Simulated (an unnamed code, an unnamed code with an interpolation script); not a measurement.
# From a coarse GW mesh to bands everywhere: MgF2 (Sellaite), part 2 of 2

Aim: the G0W0 bands of MgF2 (Sellaite) along the symmetry lines, with the gap off the mesh.

unnamed code; PBE, Wannier functions and G0W0, plane waves, PAW. Known limits of the many-body steps: not at the basis limit.

So far. Step 2 (PBE bands): The gap is direct, at Γ. Step 3 (Wannier functions (F:2p Mg:3s) on 8×8×12): Near the gap the model misses directly solved bands by 4.6 meV r.m.s. and by 119 meV at most in the window tested. This tests the starting bands, not the corrections carried with them.

### 4. G0W0 at every point of the mesh: 4×4×6 mesh, 272 empty bands, screening to 150 eV, PAW set soft_1 files

Now the one-shot GW correction: screening in the RPA, then the self-energy of the levels asked for.

This step: G0W0 on PBE, plane waves, PAW; PAW set soft_1.

Contents of input.yaml:

```yaml
crystal:
  lattice:
    - [4.625, 0.0, 0.0]
    - [0.0, 4.625, 0.0]
    - [0.0, 0.0, 3.052]
  atoms:
    - { symbol: Mg, position: [0.0, 0.0, 0.0] }
    - { symbol: Mg, position: [0.5, 0.5, 0.5] }
    - { symbol: F, position: [0.303, 0.303, 0.0] }
    - { symbol: F, position: [0.197, 0.803, 0.5] }
    - { symbol: F, position: [0.697, 0.697, 0.0] }
    - { symbol: F, position: [0.803, 0.197, 0.5] }
kpoints:
  mp_grid: { grid: [4, 4, 6] }
hamiltonian:
  xc: pbe
  pseudopotentials: { kind: paw, paw: { folder: soft_1 } }
scf:
  occupations: { method: fixed }
gw:
  n_empty_bands: 272
  ecut_chi: 150.0
  qp_bands: [v12, c2]
  screening: { model: contour_deformation }
```

The run is started by

```sh
$ dft run input.yaml --threads 3 --pin off --max-ram 92160MiB --backend cuda --events-out ev --progress --plain --runs-dir out --devices 1 --max-vram 13GiB
```

Numbers of over 12 decimals in the logs are rounded to 6 here.

The program printed:

```text
GPUs: using 1 of 1 available (devices: 1).
[...]
GPU FFT provider: cuFFT
GPU libraries: cuBLAS 13.8.2, cuFFT 12.4.0, cuSOLVER 12.3.4
Crystal: 6 atoms, lattice volume = 65.284 Å³
Basis set: ecut = 420 eV, 1259 PW (Γ)
Bands: 30, of which v1, the nominal top of the filled ones, is band 24 counted from 1 (23 counted from 0)
Symmetry: 16 space group operations
[...]
k-points: 24 of 96
[...]
GPU buffer pool allocated for 24576 grid points (all kernels)
[...]
SCF iter   1: F=—  HF=-7092.750589 eV  |F-HF|=—  |Δ(HF+E_count)|=         —  Δρ=1.09e-1  dr2=5.26e0  ethr=3.10e-3  ⟨swp⟩=4.2  Hψ=2621  notcnv=0  defer=92
[...]
SCF iter   8: F=-7091.071138 eV  HF=-7091.071138 eV  |F-HF|=1.64e-8  |Δ(HF+E_count)|=   4.22e-7  Δρ=3.76e-6  dr2=8.53e-9  ethr=2.08e-10  ⟨swp⟩=9.0  Hψ=2835  notcnv=0
SCF 1 converged in 8 iterations: F = -7091.071138 eV  dr2 = 8.53e-9
[...]
G₀W₀ screening: q 1/24
[... further progress lines ...]
SCF converged after 8 iterations
Free energy (F): -7091.071138 eV
[...]
Internal energy: -7091.071138 eV  (E = F + TS)
E sigma→0 (E₀):  -7091.071138 eV
Fermi energy:    2.395319 eV
[...]
--- Band table (eV; the first three rows and the last of 24) ---
  k-point 0: bands = [... 20 lower, 1.6725, 2.0757, 2.0757, 2.3953, 9.5302, 14.6875, 14.6875, 16.1662, ... 2 higher]
  k-point 1: bands = [... 20 lower, 1.1893, 1.9847, 1.9847, 2.2607, 10.3265, 15.2911, 15.2911, 16.4641, ... 2 higher]
  k-point 2: bands = [... 20 lower, 0.8075, 1.7429, 1.7429, 1.8596, 12.1530, 16.0433, 16.5999, 16.5999, ... 2 higher]
  k-point 23: bands = [... 20 lower, 1.7879, 1.7879, 1.9175, 1.9175, 15.7376, 15.7376, 15.7486, 15.7486, ... 2 higher]
--- G₀W₀: contour deformation, 6 samples at zero and on the imaginary axis and 3 off it, 96 q-points, 272 empty bands' worth ---
  eigenvalues of the whole cell's RPA ε∞ on this k-mesh (on a slab, of 1 + 4πα/V) = 1.9314, 1.9314, 1.9635; static W/v taken at q = 0 is 0.514886
  `?` marks the rows in doubt; gw_qp.tsv's column doubts and the gw_qp event give each row's grounds
    ik  band        ε_KS         Σx   Σc(E_QP)       V_xc       Z   E_QP_lin       E_QP  E_QP is
     0    13     -1.6603   -28.4136     5.1632   -20.0901  0.8109    -4.9340    -4.8207  root ?
     0    14     -0.0960   -28.3326     5.2693   -19.9265  0.8127    -3.3385    -3.2328  root ?
     0    15      0.3188   -30.2024     5.1956   -22.0259  0.8162    -2.7457    -2.6622  root
     0    16      0.3188   -30.2024     5.1956   -22.0259  0.8162    -2.7457    -2.6622  root
     0    17      0.5058   -30.7075     5.1840   -22.5944  0.8168    -2.5006    -2.4234  root
     0    18      0.5352   -30.8856     5.1432   -22.8843  0.8179    -2.3939    -2.3229  root
     0    19      1.1783   -31.4031     5.1675   -23.4373  0.8181    -1.6863    -1.6200  root
     0    20      1.1783   -31.4031     5.1675   -23.4373  0.8181    -1.6863    -1.6200  root
     0    21      1.6725   -32.0375     5.1176   -24.2342  0.8198    -1.0705    -1.0132  root
     0    22      2.0757   -32.2755     5.2349   -24.3718  0.8185    -0.6501    -0.5931  root
     0    23      2.0757   -32.2755     5.2349   -24.3718  0.8185    -0.6501    -0.5931  root
     0    24      2.3953   -32.4769     5.3617   -24.4291  0.8168    -0.3498    -0.2907  root
     0    25      9.5302    -7.4678    -3.1255   -12.0768  0.8940    11.0220    11.0137  root
     0    26     14.6875    -5.6945    -3.4935   -10.8235  0.8888    16.3361    16.3230  root
     1    13     -1.4882   -28.6052     5.1556   -20.3065  0.8117    -4.7407    -4.6314  root ?
     1    14      0.0885   -28.5935     5.2693   -20.2139  0.8132    -3.1235    -3.0219  root ?
     1    15      0.2596   -30.1641     5.1444   -22.0489  0.8168    -2.7926    -2.7111  root
     1    16      0.3986   -30.2407     5.1821   -22.0953  0.8166    -2.6462    -2.5646  root
[...]
2    13     -1.0554   -29.0562     5.1385   -20.8192  0.8135    -4.2543    -4.1539  root ?
[...]
4    13     -1.4362   -28.6213     5.1520   -20.3304  0.8120    -4.6836    -4.5751  root ?
[...]
5    13     -1.2832   -28.8033     5.1443   -20.5374  0.8127    -4.5096    -4.4047  root ?
[...]
11    13     -0.7671   -28.3965     5.0741   -20.2048  0.8147    -3.9864    -3.8847  root ?
    11    14     -0.7671   -28.3965     5.0741   -20.2048  0.8147    -3.9864    -3.8847  root ?
[...]
12    13     -1.2461   -28.7962     5.1358   -20.5456  0.8129    -4.4648    -4.3609  root ?
[...]
13    13     -1.1429   -28.9186     5.1310   -20.6844  0.8134    -4.3478    -4.2462  root ?
[...]
14    13     -1.0263   -28.8733     5.1210   -20.6462  0.8138    -4.2336    -4.1325  root ?
[...]
15    13     -1.0934   -28.5654     5.1239   -20.3049  0.8134    -4.3354    -4.2301  root ?
[...]
18    13     -0.9839   -28.8283     5.1190   -20.5992  0.8141    -4.1952    -4.0940  root ?
[...]
22    16     -0.3996   -28.5628     5.1551   -20.2945  0.8145    -3.6136    -3.5129  root ?
[...]
23    13     -1.3421   -28.4175     5.1383   -20.1173  0.8125    -4.6139    -4.5039  root ?
    23    14     -1.3421   -28.4175     5.1383   -20.1173  0.8125    -4.6139    -4.5039  root ?
    23    15     -0.6151   -28.3524     5.1630   -20.0421  0.8138    -3.8679    -3.7624  root ?
    23    16     -0.6151   -28.3524     5.1630   -20.0421  0.8138    -3.8679    -3.7624  root ?
[...]
23    22      1.7879   -31.7495     5.3902   -23.5564  0.8151    -1.0838    -1.0151  root
    23    23      1.9175   -31.9684     5.2779   -23.9481  0.8175    -0.8874    -0.8249  root
    23    24      1.9175   -31.9684     5.2779   -23.9481  0.8175    -0.8874    -0.8249  root
    23    25     15.7376    -7.2101    -3.7891   -13.0342  0.8857    17.7940    17.7725  root
    23    26     15.7376    -7.2101    -3.7891   -13.0342  0.8857    17.7940    17.7725  root
```

It took 65 s on 1 × NVIDIA H100 80GB HBM3 (shared by 6 runs) with 3 threads of AMD EPYC 7R13 (Zen 3), shared host; peak memory 1.3 GiB.

This step gave:

```yaml
bands_summed: 296
rpa_eps_infinity_on_this_mesh_eigenvalues: 1.931, 1.931, 1.963
plane_waves_in_the_screening_matrix: 267
q_points_in_the_mesh: 96
g0w0_gap_on_the_mesh: 11.30 eV
k_of_the_valence_top: 0, 0, 0
k_of_the_conduction_bottom: 0, 0, 0
starting_gap_on_the_mesh: 7.135 eV
z_at_the_valence_top: 0.8168
z_at_the_conduction_bottom: 0.8940
least_direct_g0w0_gap_on_the_computed_points: 11.30 eV
```

The gap on the mesh goes from 7.13 eV to 11.30 eV, a correction of +4.17 eV. Between the two edge states, bare exchange in place of the xc potential would open the gap by 12.66 eV, and correlation takes back 8.49 eV.

### 5. Interpolating the corrections

A script adds the corrections, carried to the Wannier functions and back, to the PBE levels, along the path and on a 13×13×18 mesh.

* G0W0 gap over the zone: 11.30 eV
* valence top at: Γ
* conduction bottom at: Γ
* starting gap over the zone: 7.135 eV
* least direct G0W0 gap: 11.30 eV
* G0W0 gap on the mesh: 11.30 eV
* valence width, start: 4.056 eV
* valence width, G0W0: 4.530 eV
* gap by a rigid shift: 11.30 eV

Levels solved directly plus the interpolated quasiparticle correction. Limits: finite bands, cutoff and mesh. Quasiparticle bands along the path, in eV, zero at the valence-band top of each set:

| point | band 21 | band 22 | band 23 | band 24 | band 25 |
| --- | --- | --- | --- | --- | --- |
| Γ | -0.72 | -0.30 | -0.30 | 0.00 | 11.30 |
| halfway | -0.90 | -0.81 | -0.36 | -0.17 | 12.14 |
| X | -1.03 | -1.03 | -0.42 | -0.42 | 13.99 |
| halfway | -1.14 | -1.14 | -0.59 | -0.59 | 14.52 |
| M | -1.04 | -1.04 | -0.92 | -0.92 | 15.77 |
| halfway | -1.21 | -0.91 | -0.53 | -0.31 | 12.87 |
| Γ | -0.72 | -0.30 | -0.30 | 0.00 | 11.30 |
| halfway | -1.78 | -0.56 | -0.56 | -0.37 | 13.13 |
| Z | -1.38 | -1.38 | -1.00 | -1.00 | 16.46 |
| halfway | -1.11 | -1.11 | -0.89 | -0.89 | 16.78 |
| R | -0.82 | -0.82 | -0.78 | -0.78 | 17.42 |
| halfway | -0.84 | -0.84 | -0.65 | -0.65 | 17.57 |
| A | -0.72 | -0.72 | -0.53 | -0.53 | 17.98 |
| halfway | -1.05 | -0.89 | -0.82 | -0.81 | 16.97 |
| Z | -1.38 | -1.38 | -1.00 | -1.00 | 16.46 |
| jump to X | -1.03 | -1.03 | -0.42 | -0.42 | 13.99 |
| halfway | -1.00 | -1.00 | -0.55 | -0.55 | 15.23 |
| R | -0.82 | -0.82 | -0.78 | -0.78 | 17.42 |
| jump to M | -1.04 | -1.04 | -0.92 | -0.92 | 15.77 |
| halfway | -0.82 | -0.82 | -0.69 | -0.69 | 16.71 |
| A | -0.72 | -0.72 | -0.53 | -0.53 | 17.98 |

The same for PBE:

| point | band 21 | band 22 | band 23 | band 24 | band 25 |
| --- | --- | --- | --- | --- | --- |
| Γ | -0.72 | -0.32 | -0.32 | 0.00 | 7.13 |
| X | -0.97 | -0.97 | -0.38 | -0.38 | 9.54 |
| M | -0.94 | -0.94 | -0.77 | -0.77 | 11.25 |
| Γ | -0.72 | -0.32 | -0.32 | 0.00 | 7.13 |
| Z | -1.15 | -1.15 | -0.85 | -0.85 | 11.87 |
| R | -0.73 | -0.73 | -0.66 | -0.66 | 12.78 |
| A | -0.61 | -0.61 | -0.48 | -0.48 | 13.34 |
| Z | -1.15 | -1.15 | -0.85 | -0.85 | 11.87 |
| X | -0.97 | -0.97 | -0.38 | -0.38 | 9.54 |
| R | -0.73 | -0.73 | -0.66 | -0.66 | 12.78 |
| M | -0.94 | -0.94 | -0.77 | -0.77 | 11.25 |
| A | -0.61 | -0.61 | -0.48 | -0.48 | 13.34 |

Minima of the lowest conduction band, from levels solved directly at the displaced points, plus the interpolated correction; masses are left empty at degenerate points, on flat bands and where the interpolated correction rules the curvature; G0W0 masses are rough. Conduction valleys, by row:

| point | k (reciprocal lattice) | valleys in the zone | G0W0 level above the valence top (eV) | PBE level above the valence top (eV) | G0W0 principal masses (m_e) | PBE principal masses (m_e) |
| --- | --- | --- | --- | --- | --- | --- |
| Γ | 0.000 0.000 0.000 | 1 | 11.3 | 7.135 | 0.449 0.481 0.481 | 0.514 0.539 0.539 |

Second differences of levels solved directly at the displaced points, plus the interpolated correction, at the quasiparticle band edges; no spin-orbit coupling; left empty where the band is flat or the interpolated correction rules the curvature. Effective masses, by row:

| carrier | point | Cartesian direction | band | PBE mass (m_e) | G0W0 mass (m_e) |
| --- | --- | --- | --- | --- | --- |
| hole | Γ | 100 | 24 | 2.829 | 2.329 |
| hole | Γ | 010 | 24 | 2.829 | 2.329 |
| hole | Γ | 001 | 24 | 3.348 | 2.735 |
| hole | Γ | 110 | 24 | 2.829 | 2.329 |
| hole | Γ | 111 | 24 | 2.987 | 2.453 |
| electron | Γ | 100 | 25 | 0.539 | 0.481 |
| electron | Γ | 010 | 25 | 0.539 | 0.481 |
| electron | Γ | 001 | 25 | 0.514 | 0.449 |
| electron | Γ | 110 | 25 | 0.539 | 0.481 |
| electron | Γ | 111 | 25 | 0.53 | 0.47 |

The density of states has structure finer than the step of the table below, so its rows give means over 0.5 eV, whole bins alone (the curve runs from -6 to 13.7 eV). Peaks (eV: height): G0W0 -1.40: 11.4, -0.70: 10.5; PBE -1.30: 12.8, -0.60: 11.9.

Wannier model on a dense mesh, Gaussian width 0.15 eV. Limits: finite bands, cutoff and mesh. Table of density of states by energy, zero at the valence-band top of each set; means over each step; values in states/eV/cell:

| energy (eV) | G0W0 | PBE |
| --- | --- | --- |
| -5.0 | 7.6e-4 | 0 |
| -4.5 | 0.319 | 0.00155 |
| -4.0 | 2.77 | 0.445 |
| -3.5 | 4.26 | 3.52 |
| -3.0 | 4.68 | 4.57 |
| -2.5 | 4.97 | 5.25 |
| -2.0 | 5.82 | 6.30 |
| -1.5 | 9.51 | 9.61 |
| -1.0 | 7.78 | 8.57 |
| -0.5 | 7.26 | 8.87 |
| 0.0 | 0.614 | 0.856 |
| 0.5 | 6.3e-4 | 8.5e-4 |
| 1.0 | 0 | 0 |
| 1.5 | 0 | 0 |
| 2.0 | 0 | 0 |
| 2.5 | 0 | 0 |
| 3.0 | 0 | 0 |
| 3.5 | 0 | 0 |
| 4.0 | 0 | 0 |
| 4.5 | 0 | 0 |
| 5.0 | 0 | 0 |
| 5.5 | 0 | 0 |
| 6.0 | 0 | 0 |
| 6.5 | 0 | 0 |
| 7.0 | 0 | 0.0141 |
| 7.5 | 0 | 0.111 |
| 8.0 | 0 | 0.207 |
| 8.5 | 0 | 0.298 |
| 9.0 | 0 | 0.374 |
| 9.5 | 0 | 0.400 |
| 10.0 | 0 | 0.417 |
| 10.5 | 0 | 0.473 |
| 11.0 | 0.00189 | 0.565 |
| 11.5 | 0.0611 | 0.726 |
| 12.0 | 0.142 | 0.686 |
| 12.5 | 0.216 | 0.630 |
| 13.0 | 0.294 | 0.761 |

Corrections by starting level (eV, on the run's own energy scale, so only their differences matter):

| start | correction |
| --- | --- |
| -3.33 | −3.09 |
| -2.96 | −3.05 |
| -2.51 | −3.02 |
| -2.16 | −3.02 |
| -1.88 | −2.90 |
| -1.59 | −2.87 |
| -1.41 | −2.81 |
| -1.32 | −2.81 |
| -1.19 | −2.78 |
| -0.94 | −2.78 |
| -0.73 | −2.83 |
| -0.61 | −2.80 |
| -0.41 | −2.70 |
| -0.15 | −2.71 |
| 7.93 | +1.59 |
| 9.54 | +1.76 |
| 11.85 | +1.88 |
| 13.65 | +1.98 |

### 6. HSE06 bands, for comparison

This step: DFT, HSE06, plane waves, PAW; PAW set soft_1.

input.yaml: that of step 4 with these lines changed.

```diff
@@ -14,4 +14,10 @@
   mp_grid: { grid: [4, 4, 6] }
+  band_path:
+    path:
+      - [[0.0, 0.0, 0.0], [0.0, 0.5, 0.0], [0.5, 0.5, 0.0], [0.0, 0.0, 0.0], [0.0, 0.0, 0.5], [0.0, 0.5, 0.5], [0.5, 0.5, 0.5], [0.0, 0.0, 0.5]]
+      - [[0.0, 0.5, 0.0], [0.0, 0.5, 0.5]]
+      - [[0.5, 0.5, 0.0], [0.5, 0.5, 0.5]]
+    npoints: 10
 hamiltonian:
-  xc: pbe
+  xc: hse06
   pseudopotentials: { kind: paw, paw: { folder: soft_1 } }
@@ -19,6 +25,4 @@
   occupations: { method: fixed }
-gw:
-  n_empty_bands: 272
-  ecut_chi: 150.0
-  qp_bands: [v12, c2]
-  screening: { model: contour_deformation }
+  n_extra_bands: 6
+output:
+  eigenvalues: true
```

The program printed:

```text
[...]
GPUs: using 1 of 1 available (devices: 1).
[...]
davidson cushion auto → on  (no smearing: the cushion is to keep the highest requested band from converging to the state above it; pin scf.eigensolver.cushion to override)
[...]
GPU FFT provider: cuFFT
GPU libraries: cuBLAS 13.8.2, cuFFT 12.4.0, cuSOLVER 12.3.4
Crystal: 6 atoms, lattice volume = 65.284 Å³
Basis set: ecut = 420 eV, 1259 PW (Γ)
Bands: 30, of which v1, the nominal top of the filled ones, is band 24 counted from 1 (23 counted from 0)
Symmetry: 16 space group operations
[...]
k-points: 24 of 96
[...]
GPU buffer pool allocated for 24576 grid points (all kernels)
[...]
SCF iter   1: F=—  HF=-7092.690155 eV  |F-HF|=—  |Δ(HF+E_count)|=         —  Δρ=1.10e-1  dr2=5.26e0  ethr=1.00e-1  ⟨swp⟩=5.8  Hψ=2333  notcnv=0
[...]
SCF iter   4: F=-7091.082563 eV  HF=-7091.079595 eV  |F-HF|=2.97e-3  |Δ(HF+E_count)|=   1.85e-2  Δρ=3.29e-3  dr2=5.05e-3  ethr=1.01e-5  ⟨swp⟩=3.2  Hψ=3624  notcnv=0  defer=2
SCF 1 stopped early in 4 iterations: F = -7091.082563 eV  dr2 = 5.05e-3
[...]
GPU FFT provider: cuFFT
GPU libraries: cuBLAS 13.8.2, cuFFT 12.4.0, cuSOLVER 12.3.4
[...]
GPU buffer pool allocated for 24576 grid points (all kernels)
[...]
GPU libraries: cuBLAS 13.8.2, cuFFT 12.4.0, cuSOLVER 12.3.4
GPU buffer pool allocated for 24576 grid points (all kernels)
[...]
Frozen-core exchange: fock
SCF iter   1: F=—  HF=-7091.280186 eV  |F-HF|=—  |Δ(HF+E_count)|=         —  Δρ=8.97e-5  dr2=1.72e-6  ethr=1.12e-6  ⟨swp⟩=2.7  Hψ=1621  notcnv=0
[...]
SCF iter   3: F=-7091.280187 eV  HF=-7091.280187 eV  |F-HF|=5.34e-8  |Δ(HF+E_count)|=   8.94e-7  Δρ=1.16e-5  dr2=6.93e-8  ethr=1.37e-10  ⟨swp⟩=4.9  Hψ=2378  notcnv=0  defer=15
SCF 3 converged in 3 iterations: F = -7091.280187 eV  dr2 = 6.93e-8
hybrid outer 2: dexx = +1.141e-6 eV, tail = 1.81e-7 eV, Δε = 3.49e-3 eV (about 2.61e-4 eV left of the loop's levels)
the search or the solves at the SCF's close seem to have found levels that the self-consistency loop had missed (the run counts 1). By its estimate they hold under 1e-12 electrons; where the run keeps them, the occupations were computed again with them
[...]
hybrid SCF converged: 2 outer / 7 inner (+4 warm-up), last move |dexx| = 1.14e-6 eV, tail = 1.81e-7 eV
Stability not checked: this state was not tested for a lower state beside it, because the functional holds exact exchange (a hybrid, or Hartree-Fock), whose exchange loop this test does not read (fock_operator; see scf.lower_state_search)
Free energy (F): -7091.280188 eV
Frozen-core exchange: fock
[...]
Internal energy: -7091.280188 eV  (E = F + TS)
E sigma→0 (E₀):  -7091.280188 eV
Fermi energy:    0.611794 eV
[...]
--- Band table (eV; the first three rows and the last of 24) ---
  k-point 0: bands = [... 20 lower, -0.0663, 0.3193, 0.3193, 0.6118, 10.0567, 15.3133, 15.3133, 16.7923, ... 2 higher]
  k-point 1: bands = [... 20 lower, -0.5478, 0.2198, 0.2198, 0.4705, 10.8645, 15.9443, 15.9443, 17.1290, ... 2 higher]
  k-point 2: bands = [... 20 lower, -0.9812, -0.0469, -0.0469, 0.0520, 12.7538, 16.7585, 17.3090, 17.3090, ... 2 higher]
  k-point 23: bands = [... 20 lower, -0.0330, -0.0330, 0.1367, 0.1367, 16.3128, 16.3128, 16.5200, 16.5200, ... 2 higher]
```

Run time: 88 s. Hardware: 1 × NVIDIA H100 80GB HBM3 (shared by 6 runs) with 3 threads; peak memory 1.4 GiB; 2.8 min of CPU time.

Numbers from this step:

```
filled bands         : 24
gap                  : 9.445 eV
valence top at       : Γ
conduction bottom at : Γ
least direct gap     : 9.445 eV
```

The gap stands +2.31 eV against PBE.

Electronic bands along the path, in eV, zero at the top of the highest nominally filled band:

| point | band 21 | band 22 | band 23 | band 24 | band 25 | band 26 | band 27 | band 28 |
| --- | --- | --- | --- | --- | --- | --- | --- | --- |
| Γ | -0.68 | -0.29 | -0.29 | 0.00 | 9.45 | 14.70 | 14.70 | 16.18 |
| halfway | -0.80 | -0.76 | -0.34 | -0.15 | 10.20 | 13.73 | 15.10 | 16.34 |
| X | -0.95 | -0.95 | -0.38 | -0.38 | 11.91 | 11.91 | 15.98 | 15.98 |
| halfway | -1.04 | -1.04 | -0.52 | -0.52 | 12.43 | 12.43 | 15.22 | 15.22 |
| M | -0.93 | -0.93 | -0.81 | -0.81 | 13.70 | 13.70 | 13.77 | 13.77 |
| halfway | -1.07 | -0.84 | -0.48 | -0.28 | 10.86 | 14.14 | 14.16 | 16.22 |
| Γ | -0.68 | -0.29 | -0.29 | 0.00 | 9.45 | 14.70 | 14.70 | 16.18 |
| halfway | -1.59 | -0.51 | -0.51 | -0.32 | 11.12 | 15.99 | 15.99 | 16.55 |
| Z | -1.19 | -1.19 | -0.89 | -0.89 | 14.34 | 14.34 | 17.51 | 17.51 |
| halfway | -0.97 | -0.97 | -0.79 | -0.79 | 14.63 | 14.63 | 17.02 | 17.02 |
| R | -0.73 | -0.73 | -0.69 | -0.69 | 15.24 | 15.24 | 16.05 | 16.05 |
| halfway | -0.74 | -0.74 | -0.57 | -0.57 | 15.37 | 15.37 | 16.06 | 16.06 |
| A | -0.64 | -0.64 | -0.48 | -0.48 | 15.70 | 15.70 | 15.91 | 15.91 |
| halfway | -0.91 | -0.79 | -0.72 | -0.71 | 14.78 | 14.95 | 16.64 | 17.20 |
| Z | -1.19 | -1.19 | -0.89 | -0.89 | 14.34 | 14.34 | 17.51 | 17.51 |
| jump to X | -0.95 | -0.95 | -0.38 | -0.38 | 11.91 | 11.91 | 15.98 | 15.98 |
| halfway | -0.90 | -0.90 | -0.49 | -0.49 | 13.13 | 13.13 | 17.10 | 17.10 |
| R | -0.73 | -0.73 | -0.69 | -0.69 | 15.24 | 15.24 | 16.05 | 16.05 |
| jump to M | -0.93 | -0.93 | -0.81 | -0.81 | 13.70 | 13.70 | 13.77 | 13.77 |
| halfway | -0.73 | -0.73 | -0.61 | -0.61 | 14.53 | 14.53 | 14.78 | 14.78 |
| A | -0.64 | -0.64 | -0.48 | -0.48 | 15.70 | 15.70 | 15.91 | 15.91 |

### 7. Results

```yaml
pbe_gap: 7.13 eV
g0w0_gap_over_the_zone: 11.30 eV, direct
least_direct_g0w0_gap_in_the_model: 11.30 eV
gw_settings: 4×4×6 mesh, 272 empty bands, screening to 150 eV, PAW set soft_1 files
known_limits: not at the basis limit
```

**Reading.** The Wannier model follows the PBE bands to 5 meV r.m.s. near the gap, and misses by up to 119 meV in the window tested, so levels away from the edges are rougher. The G0W0 gap over the zone is 11.30 eV, direct, from Γ to Γ; on the mesh alone it is 11.30 eV, nearly the same. The valence width in the model goes from 4.06 eV to 4.53 eV. At the band edge the lightest electron mass is 0.51 m_e at the start and 0.45 m_e in G0W0; the G0W0 masses rest on corrections from the 4×4×6 mesh alone and are rough. HSE06 gives a gap of 9.44 eV on the same path. Bands and cutoff are finite, so the gap is not at the basis limit. The miss can reach some tenths of an eV and take either sign; the mesh is an error of its own. Above the frozen window of the model the interpolated levels need not meet the computed ones, even at points of the mesh.

[Paths, hosts, dates, memory and timing lines, banners, echoed tables and standing remarks are left out of the program output.]

[Logs are printed without paths, hosts, clocks, repeated set-up lines and the standing remarks that a program may print on its own settings, such as how far it seeks lower states.]

[Runs of the session that timed out or met a known fault of the program may be left out.]

[Hosts, paths, dates, database ids (printed as entryN), source tags and the programs' standing remarks are cut or masked in the printed files.]
